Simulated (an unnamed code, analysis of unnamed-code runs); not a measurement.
# Migration in CsCaF3 (Pm-3m): Na_i hop between interstitial places, charge 0, part 2 of 2

Wanted: path and barrier of a jump of Na in CsCaF3 (Pm-3m) at charge 0. The case: Na_i hop between interstitial places, in a cell of 40 host atoms with 1 Na put in.

unnamed code; plane-wave PAW DFT, PBEsol; nudged elastic band between two relaxed defect structures.

So far, barrier forward (eV): step 4 (nudged elastic band, charge 0) 0.449.

### 5. Single point at the top of the path, PBEsol

A single point at the top of the band gives the levels near the gap and the populations there.

This step: plane-wave PAW DFT, PBEsol; single point of a defect supercell on a structure of the PBEsol path.

Contents of q0_M1.top.probe/input.yaml:

```yaml
crystal:
  lattice:
    - [8.98746522, 0.0, 0.0]
    - [0.0, 8.98746522, 0.0]
    - [0.0, 0.0, 8.98746522]
  atoms:
    - { symbol: Cs, position: [0.00198263, -0.06828314, -0.06773107] }
    - { symbol: Ca, position: [0.25771272, 0.26455656, 0.26516911] }
    - { symbol: F, position: [-0.00071736, 0.29455709, 0.29525618] }
    - { symbol: F, position: [0.19986428, 0.01564192, 0.23957799] }
    - { symbol: F, position: [0.19988909, 0.23892902, 0.01624476] }
[... 2 atom lines left out ...]
    - { symbol: F, position: [-1.171e-05, 0.23230891, 0.74498567] }
[... 2 atom lines left out ...]
    - { symbol: Cs, position: [-5.699e-05, 0.50457446, 0.00263089] }
[... 1 atom line left out ...]
    - { symbol: F, position: [-6.05e-06, 0.74442712, 0.23288697] }
[... 8 atom lines left out ...]
    - { symbol: Ca, position: [0.74010627, 0.26558325, 0.26620126] }
[... 1 atom line left out ...]
    - { symbol: F, position: [0.7956168, 0.01628946, 0.24084194] }
    - { symbol: F, position: [0.79565803, 0.24018349, 0.01690813] }
[... 15 atom lines left out ...]
    - { symbol: Na, position: [-0.00267957, 0.13581995, 0.136593] }
basis:
  ecutwfc: 420
  xc_grid: 2
hamiltonian:
  xc: pbesol
kpoints:
  mp_grid: { grid: [1, 1, 1] }
magnetization:
  spin_polarized: true
  initial_magnetization: 1
  spin_locking: { lock_magnetization: hard }
scf:
  occupations: { method: fixed }
  max_iter: 80
output:
  forces: true
  eigenvalues: true
  eigenstates: { localisation: true }
  populations: true
  write_density: true
  write_potential: true
  volumetric_format: npy
  elf: true
checkpoint:
  write: "../q0_M1.top.probe.run"
  compress: false
  write_wavefunctions: false
  write_every: 100000
```

Command:

```bash
dft run input.yaml --threads 4 --pin off --max-ram 7536MiB --backend cpu --events-out ev --progress --plain --runs-dir out
```

Run time: 19 s. Hardware: 4 threads of Arm Neoverse V1, shared host; peak memory 1.2 GiB; 71 s of CPU time.

Numbers from this step:

| Quantity | Value |
| --- | --- |
| free energy | -79790.8602 eV |
| total moment | 1 μB |
| integral of the absolute spin density | 1.057 μB |
| spin contamination | 4.66e-4 |

From eigenstates.tsv, first k-point; energies on the run's zero. The participation number counts the atoms that a state is spread over, of 41; bands count from 0.

```
spin  band  energy (eV)  occupation  participation  largest share on  share
down   158        2.887        1.00            8.3               F13   0.20
down   159        2.899        1.00           13.4               F25   0.13
down   160        2.910        1.00           13.4               F28   0.14
down   161        2.922        1.00           17.2                F4   0.09
down   162        2.946        1.00           18.3                F8   0.11
down   163        2.976        1.00           11.6               F13   0.15
down   164        9.922        0.00           37.7               F23   0.04
down   165       10.973        0.00           26.4               Cs1   0.09
down   166       11.040        0.00           27.6              Cs36   0.09
down   167       11.054        0.00           12.9              Ca17   0.16
down   168       11.350        0.00           29.6              Cs21   0.07
  up   159        2.894        1.00           13.6               F25   0.13
  up   160        2.905        1.00           13.2               F28   0.14
  up   161        2.918        1.00           17.2                F4   0.09
  up   162        2.942        1.00           18.3                F8   0.11
  up   163        2.971        1.00           11.7               F13   0.15
  up   164        9.794        1.00           37.3               F23   0.05
  up   165       10.856        0.00           25.5              Cs21   0.09
  up   166       10.935        0.00           26.8              Cs36   0.09
  up   167       10.998        0.00           13.8              Ca17   0.15
  up   168       11.270        0.00           29.8              Cs21   0.08
  up   169       11.293        0.00           20.2              Cs21   0.13
```

Under PBEsol at the zone centre alone, the highest filled state is spin up, spread over 37 of 41 atoms, and the lowest empty one, 0.13 eV above it, is spin down, spread over 38 of 41 atoms.

Valence electrons by atom (Löwdin), nearest atoms first, with the excess over far atoms of the same element, which can also hold differences between inequivalent host sites (the log counts sites from 0):

```
atom  distance from the centre (Å)  electrons  excess
Na41                          0.14      8.307       -
  F3                          2.16      7.771   0.002
  F5                          2.29      7.766  -0.004
  F4                          2.29      7.766  -0.004
 F25                          2.32      7.766  -0.004
 F24                          2.33      7.766  -0.004
 Cs1                          2.45      8.103  -0.084
 Ca2                          2.92      8.281   0.000
```

The atoms' spheres hold 0.11 of the 1 μB, none over 0.01 μB.

Spin density in the bc plane at fractional x = 1.000, through the centre, with atoms of Cs and F and Na within 0.45 Å of it.

Ten even steps from '0' (-1.48 × 1e-3 e/Å³) to '9' (6.56 × 1e-3 e/Å³), each cell a mean:
```
6234555432255541244322568
6224554432134421344312346
3123433333212112333311334
1233322233322233332221122
2332111123333333211112222
4332024123444332115412333
4432112123443332114312444
3332111123333222110023443
1122222333221111211233322
3212233332123331222333212
5531234332245552223332134
4541234331354452233432245
5531333321365541234432246
4312333321234321334432224
1123332111111122333333221
3344320001222233332233333
4554316801233333211113344
5554316911334433203312345
5543222212333333112212455
5433222333333332210013455
4336424443221122222223445
3324335543123321233333333
2233455542245541234332122
2234555532355541234321465
```
Columns run along b (9.0 Å), rows up along c (9.0 Å). Atoms in or near the plane, at fractional coordinates: Cs at (0.93, 0.93), F at (0.29, 0.30), Cs at (0.00, 0.51), F at (0.23, 0.74), Cs at (0.50, 0.00), F at (0.74, 0.23), Cs at (0.51, 0.51), F at (0.73, 0.73), Na at (0.14, 0.14).

Electrostatic potential energy in the bc plane at fractional x = 1.000, through the centre, with atoms of Cs and F and Na within 0.45 Å of it. With pseudopotentials it is smooth inside the atoms' cores, unlike the true potential.

Values in eV, 13 rows by 16 columns, each cell a mean:
```
-16   3   8  10  10   8  -6 -17 -16 -14   3   8   5 -13 -16 -15
-11   5  10  11  11  10   6  -1  -3   3   8   9   6  -8 -17 -17
  5   9   7 -17 -13  10  10   9   9  10   8  -9  -3   6   0  -1
  8  10   4 -29 -25   9  10   9   9  10   0 -35 -25   8   9   8
 -1   5   9   8   9  10   7   1  -1   4   8   0   4  10   7   1
-17 -12   4  10  10   8  -4 -16 -16 -13   4  10  10   8  -5 -17
-14 -16   2   9  10   8  -8 -16 -14 -17   1   9   9   7 -10 -16
-13  -5   7  10  10   9   3 -10 -13  -5   7  10  10   9   1 -11
  6   7   9   5 -23 -18   8   8   7   8  10   9   8  10   9   7
  8   6   5   2 -25 -20   9  10  10  11   9 -25 -29   4  11  10
  6 -14 -27  -5   7   9   9   8   8   9   9 -13 -16   7  10   9
  3 -20 -32  -9   7   8   3  -9 -11  -3   7  10  10   9   7   5
 -5   2   2   6   9   7  -9 -16 -15 -16   1   9   8   0 -12 -13
```
Columns run along b (9.0 Å; values clipped at the 3rd and 97th percentile), rows up along c (9.0 Å). Atoms in or near the plane, at fractional coordinates: Cs at (0.93, 0.93), F at (0.29, 0.30), Cs at (0.00, 0.51), F at (0.23, 0.74), Cs at (0.50, 0.00), F at (0.74, 0.23), Cs at (0.51, 0.51), F at (0.73, 0.73), Na at (0.14, 0.14).

Valence density in the bc plane at fractional x = 1.000, through the centre, with atoms of Cs and F and Na within 0.45 Å of it. It is the smooth field of the valence electrons, not physical close to the nuclei.

Values in e/Å³, 13 rows by 16 columns, each cell a mean:
```
 1  0  0  0  0  0  1  1  1  1  0  0  0  1  1  1
 1  0  0  0  0  0  0  0  0  0  0  0  0  1  1  1
 0  0  1  4  3  0  0  0  0  0  0  2  2  0  0  0
 0  0  1  7  5  0  0  0  0  0  1  9  5  0  0  0
 0  0  0  1  0  0  0  0  0  0  0  1  1  0  0  0
 1  1  0  0  0  0  1  1  1  1  0  0  0  0  1  1
 0  1  0  0  0  0  1  1  0  1  0  0  0  0  1  1
 1  1  0  0  0  0  0  1  1  1  0  0  0  0  0  1
 0  0  0  1  5  4  0  0  0  0  0  0  0  0  0  0
 0  0  0  1  6  4  0  0  0  0  0  5  7  1  0  0
 0  3  8  1  0  0  0  0  0  0  0  3  4  1  0  0
 0  4 10  2  0  0  0  1  1  0  0  0  0  0  0  0
 1  0  0  0  0  0  1  1  1  1  0  0  0  0  1  1
```
Columns run along b (9.0 Å), rows up along c (9.0 Å). Atoms in or near the plane, at fractional coordinates: Cs at (0.93, 0.93), F at (0.29, 0.30), Cs at (0.00, 0.51), F at (0.23, 0.74), Cs at (0.50, 0.00), F at (0.74, 0.23), Cs at (0.51, 0.51), F at (0.73, 0.73), Na at (0.14, 0.14).

### 6. What came out

```json
{
 "barrier forward": "0.45 eV",
 "barrier backward": "0.45 eV",
 "end less start": "0.00 eV",
 "hop length": "3.16 Å",
 "band iterations, as the log counts them": "9"
}
```

What this shows: The top of the band lies 0.45 eV above the start and 0.45 eV above the end, which are alike in energy and neighbours. With an assumed prefactor of 1e13 per second it gives one hop a second along this one path at about 170 K; whether such hops link up through the crystal wasn't checked. At the top Na41 stands 2.02 Å from its nearest F, 0.14 Å closer than at the start. The order of the top as a saddle was not checked for all atoms, so a bent path could be lower. Limits: sampling at the zone centre alone can move energies of charged and open-shell states by tenths of an eV or more in cells of this size; periodic copies of the defect are only 9.0 Å apart; PBEsol makes the gap too small and tends to spread out bound carriers; spin–orbit coupling, which can matter with heavy atoms, is left out.

[Logs are printed without paths, hosts, clocks, repeated set-up lines and the standing remarks that a program may print on its own settings, such as how far it seeks lower states.]

[Hosts, paths, dates, database ids (printed as entryN), source tags and the programs' standing remarks are cut or masked in the printed files.]
